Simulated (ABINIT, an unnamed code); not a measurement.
# RbCl (Pm-3m): elastic constants by linear response, part 2 of 3

Aim: elastic and dielectric response of RbCl (Pm-3m).

ABINIT 10.8.3; DFT LDA, scalar-relativistic, plane waves, PseudoDojo norm-conserving pseudopotentials.

So far. Step 5 (Linear response at Γ): The acoustic modes at Γ come out as far as 0.5 cm⁻¹ from zero, where they should vanish, a small numerical error; the Born charges miss their sum rule by 0.0011 e, which is good. The relaxed cell has a = 3.785 Å (conventional setting).

## 6. Modes with the sum rule

anaddb reads the merged derivatives, imposes the acoustic sum rule and charge neutrality, and adds the LO-TO term along chosen directions. Relaxed-ion constants follow from the clamped ones, the internal strain and the force constants.

anaddb.abi

```
ddb_filepath "gamma_DDB"
output_file "anaddb.abo"
outdata_prefix "anaddb"
asr 1
chneut 1
enunit 2
eivec 1
nph1l 1
qph1l 0.0 0.0 0.0 1.0
dieflag 3
nph2l 3
qph2l 
    1.0 0.0 0.0 0.0
    0.0 0.0 1.0 0.0
    1.0 1.0 1.0 0.0
elaflag 3
instrflag 1
```

mrgddb.in

```
gamma_DDB
merged
2
dfpt_gammao_DS2_DDB
gso_DDB
```

Started as:

```console
$ mrgddb < mrgddb.in > mrgddb.log
$ OMP_NUM_THREADS=1 anaddb anaddb.abi > anaddb.log
```

anaddb.abo, the main output file:

```text
[banners, grids, parts of the stress and lines that vanish by symmetry left out]
-outvars_anaddb: echo values of input variables ----------------------

 Flags :
[...]
Dielectric Tensor and Effective Charges
[...]
Effective charge tensors after
[...]
Phonon wavevector (reduced coordinates) :  0.00000  0.00000  0.00000
 Phonon energies in Hartree :
[...]
Phonon energies in meV     :
-  0.000000E+00  0.000000E+00  0.000000E+00  1.489136E+01  1.489136E+01
-  1.489136E+01
 Phonon frequencies in cm-1    :
-  0.000000E+00  0.000000E+00  0.000000E+00  1.201070E+02  1.201070E+02
-  1.201070E+02
 Phonon frequencies in Thz     :
-  0.000000E+00  0.000000E+00  0.000000E+00  3.600716E+00  3.600716E+00
-  3.600716E+00
 Phonon energies in Kelvin  :
-  0.000000E+00  0.000000E+00  0.000000E+00  1.728071E+02  1.728071E+02
-  1.728071E+02
[...]
-  1  0.00000000E+00  0.00000000E+00  2.12995258E-03
-     0.00000000E+00  0.00000000E+00  0.00000000E+00
-  2  0.00000000E+00  0.00000000E+00  2.12995338E-03
-     0.00000000E+00  0.00000000E+00  0.00000000E+00
[...]
-  1  0.00000000E+00 -2.12995258E-03  0.00000000E+00
-     0.00000000E+00  0.00000000E+00  0.00000000E+00
-  2  0.00000000E+00 -2.12995338E-03  0.00000000E+00
-     0.00000000E+00  0.00000000E+00  0.00000000E+00
[...]
-  1  2.12995258E-03  0.00000000E+00  0.00000000E+00
-     0.00000000E+00  0.00000000E+00  0.00000000E+00
-  2  2.12995338E-03  0.00000000E+00  0.00000000E+00
-     0.00000000E+00  0.00000000E+00  0.00000000E+00
[...]
-  1  0.00000000E+00  0.00000000E+00  1.37180851E-03
-     0.00000000E+00  0.00000000E+00  0.00000000E+00
-  2  0.00000000E+00  0.00000000E+00 -3.30709399E-03
-     0.00000000E+00  0.00000000E+00  0.00000000E+00
[...]
-  1  0.00000000E+00  1.37180851E-03  0.00000000E+00
-     0.00000000E+00  0.00000000E+00  0.00000000E+00
-  2  0.00000000E+00 -3.30709399E-03  0.00000000E+00
-     0.00000000E+00  0.00000000E+00  0.00000000E+00
[...]
-  1  1.37180851E-03  0.00000000E+00  0.00000000E+00
-     0.00000000E+00  0.00000000E+00  0.00000000E+00
-  2 -3.30709399E-03  0.00000000E+00  0.00000000E+00
-     0.00000000E+00  0.00000000E+00  0.00000000E+00
[...]
-     1         -0.000000    -0.000000    -0.000000     0.000000
-     2         -0.000000     0.000000    -0.000000     0.000000
-     3         -0.000000    -0.000000     0.000000     0.000000
-     4         -0.000000    -0.000000     1.612227     1.612227
-     5          0.000006     1.612227     0.000000     1.612227
-     6          1.612227    -0.000006     0.000000     1.612227
[...]
-   1     Real    0.0000E+00  0.0000E+00  0.0000E+00  0.0000E+00  0.0000E+00  0.0000E+00  0.0000E+00
[...]
-   2     Real    0.0000E+00  0.0000E+00  0.0000E+00  0.0000E+00  0.0000E+00  0.0000E+00  0.0000E+00
[...]
-   3     Real    0.0000E+00  0.0000E+00  0.0000E+00  0.0000E+00  0.0000E+00  0.0000E+00  0.0000E+00
[...]
-   4     Real    0.0000E+00  0.0000E+00  3.3319E-05  0.0000E+00  0.0000E+00  0.0000E+00  3.3319E-05
[...]
-   5     Real    0.0000E+00  3.3319E-05  0.0000E+00  1.1824E-10  0.0000E+00  0.0000E+00  3.3319E-05
[...]
-   6     Real    3.3319E-05  0.0000E+00  0.0000E+00 -1.1824E-10  0.0000E+00  0.0000E+00  3.3319E-05
[...]
Phonon at Gamma, with non-analyticity in the
[...]
Phonon energies in Hartree :
[...]
Phonon energies in meV     :
-  0.000000E+00  0.000000E+00  0.000000E+00  1.489136E+01  1.489136E+01
-  2.266186E+01
 Phonon frequencies in cm-1    :
-  0.000000E+00  0.000000E+00  0.000000E+00  1.201070E+02  1.201070E+02
-  1.827802E+02
 Phonon frequencies in Thz     :
-  0.000000E+00  0.000000E+00  0.000000E+00  3.600716E+00  3.600716E+00
-  5.479613E+00
 Phonon energies in Kelvin  :
-  0.000000E+00  0.000000E+00  0.000000E+00  1.728071E+02  1.728071E+02
-  2.629800E+02
[...]
-  1  0.00000000E+00  0.00000000E+00  2.12995258E-03
-     0.00000000E+00  0.00000000E+00  0.00000000E+00
-  2  0.00000000E+00  0.00000000E+00  2.12995338E-03
-     0.00000000E+00  0.00000000E+00  0.00000000E+00
[...]
Phonon at Gamma, with non-analyticity in the
[...]
Phonon energies in Hartree :
[...]
Phonon energies in meV     :
-  0.000000E+00  0.000000E+00  0.000000E+00  1.489136E+01  1.489136E+01
-  2.266186E+01
 Phonon frequencies in cm-1    :
-  0.000000E+00  0.000000E+00  0.000000E+00  1.201070E+02  1.201070E+02
-  1.827802E+02
 Phonon frequencies in Thz     :
-  0.000000E+00  0.000000E+00  0.000000E+00  3.600716E+00  3.600716E+00
-  5.479613E+00
 Phonon energies in Kelvin  :
-  0.000000E+00  0.000000E+00  0.000000E+00  1.728071E+02  1.728071E+02
-  2.629800E+02
[...]
Phonon at Gamma, with non-analyticity in the
[...]
Phonon energies in Hartree :
[...]
Phonon energies in meV     :
-  0.000000E+00  0.000000E+00  0.000000E+00  1.489136E+01  1.489136E+01
-  2.266186E+01
 Phonon frequencies in cm-1    :
-  0.000000E+00  0.000000E+00  0.000000E+00  1.201070E+02  1.201070E+02
-  1.827802E+02
 Phonon frequencies in Thz     :
-  0.000000E+00  0.000000E+00  0.000000E+00  3.600716E+00  3.600716E+00
-  5.479613E+00
 Phonon energies in Kelvin  :
-  0.000000E+00  0.000000E+00  0.000000E+00  1.728071E+02  1.728071E+02
-  2.629800E+02
[...]
-  1  6.43779710E-07 -2.12995169E-03 -1.88485451E-06
-     0.00000000E+00  0.00000000E+00  0.00000000E+00
-  2  6.43932848E-07 -2.12995234E-03 -1.88470233E-06
-     0.00000000E+00  0.00000000E+00  0.00000000E+00
[...]
-  1  2.12995247E-03  6.43442699E-07  4.82466341E-07
-     0.00000000E+00  0.00000000E+00  0.00000000E+00
-  2  2.12995312E-03  6.43290057E-07  4.82313638E-07
-     0.00000000E+00  0.00000000E+00  0.00000000E+00
[...]
-  1  1.51251677E-04  8.85504483E-04 -1.03675616E-03
-     0.00000000E+00  0.00000000E+00  0.00000000E+00
-  2 -3.64630711E-04 -2.13473421E-03  2.49936492E-03
-     0.00000000E+00  0.00000000E+00  0.00000000E+00
[...]
-  1  1.10981770E-03 -6.85896645E-04 -4.23921055E-04
-     0.00000000E+00  0.00000000E+00  0.00000000E+00
-  2 -2.67549838E-03  1.65352865E-03  1.02196973E-03
-     0.00000000E+00  0.00000000E+00  0.00000000E+00
[...]
Direction                     Dielectric constant
[...]
Elastic Tensor (clamped ion) (unit:10^2GP):
[...]
Elastic Tensor (relaxed ion) (unit:10^2GP):
[...]
0.0000000  -0.0000000  -0.0000000   0.0000000   7.4257627  -0.0000000
  -0.0000000   0.0000000   0.0000000  -0.0000000  -0.0000000   7.4257608
-
```

Read from the output:

```yaml
mean_static_dielectric_constant: 6.722
highest_mode_moved_by_the_lo_to_term: 182.8 cm⁻¹
```

No LO-TO term; unit eigenvectors of the mass-weighted matrix, from anaddb's displacements. The modes at Γ (shares of kinetic energy by element, %):

```
mode  frequency (cm⁻¹)  symmetry  Rb %  Cl %
   1               0.0  acoustic    71    29
   2               0.0  acoustic    71    29
   3               0.0  acoustic    71    29
   4             120.1       T1u    29    71
   5             120.1       T1u    29    71
   6             120.1       T1u    29    71
```

Displacements in mode 4 (120.1 cm⁻¹), the largest set to 1:
```
Rb1  0.00  0.00  0.41
Cl2  0.00  0.00 -1.00
```

Trace of the oscillator strength, degenerate modes summed. Infrared lines, with heights relative to the strongest:

```csv
position (cm⁻¹),lines merged,"IR intensity, relative"
120,3,100
```

Static dielectric tensor (ions relaxed, fixed cell):

```
6.72 0.00 0.00
0.00 6.72 0.00
0.00 0.00 6.72
```

C, clamped ions (GPa):

```
52.86 14.18 14.18  0.00  0.00  0.00
14.18 52.86 14.18  0.00  0.00  0.00
14.18 14.18 52.86  0.00  0.00  0.00
 0.00  0.00  0.00 13.47  0.00  0.00
 0.00  0.00  0.00  0.00 13.47  0.00
 0.00  0.00  0.00  0.00  0.00 13.47
```

C, relaxed ions (GPa):

```
52.86 14.18 14.18  0.00  0.00  0.00
14.18 52.86 14.18  0.00  0.00  0.00
14.18 14.18 52.86  0.00  0.00  0.00
 0.00  0.00  0.00 13.47  0.00  0.00
 0.00  0.00  0.00  0.00 13.47  0.00
 0.00  0.00  0.00  0.00  0.00 13.47
```

The rule moves no optical mode by more than 0.1 cm⁻¹.

[end of part 2 of 3]

[Host names and launcher messages were left out of these logs when they were recorded.]

[Logs are printed without paths, hosts, clocks, repeated set-up lines and the standing remarks that a program may print on its own settings, such as how far it seeks lower states.]

[Hosts, paths, dates, database ids (printed as entryN), source tags and the programs' standing remarks are cut or masked in the printed files.]
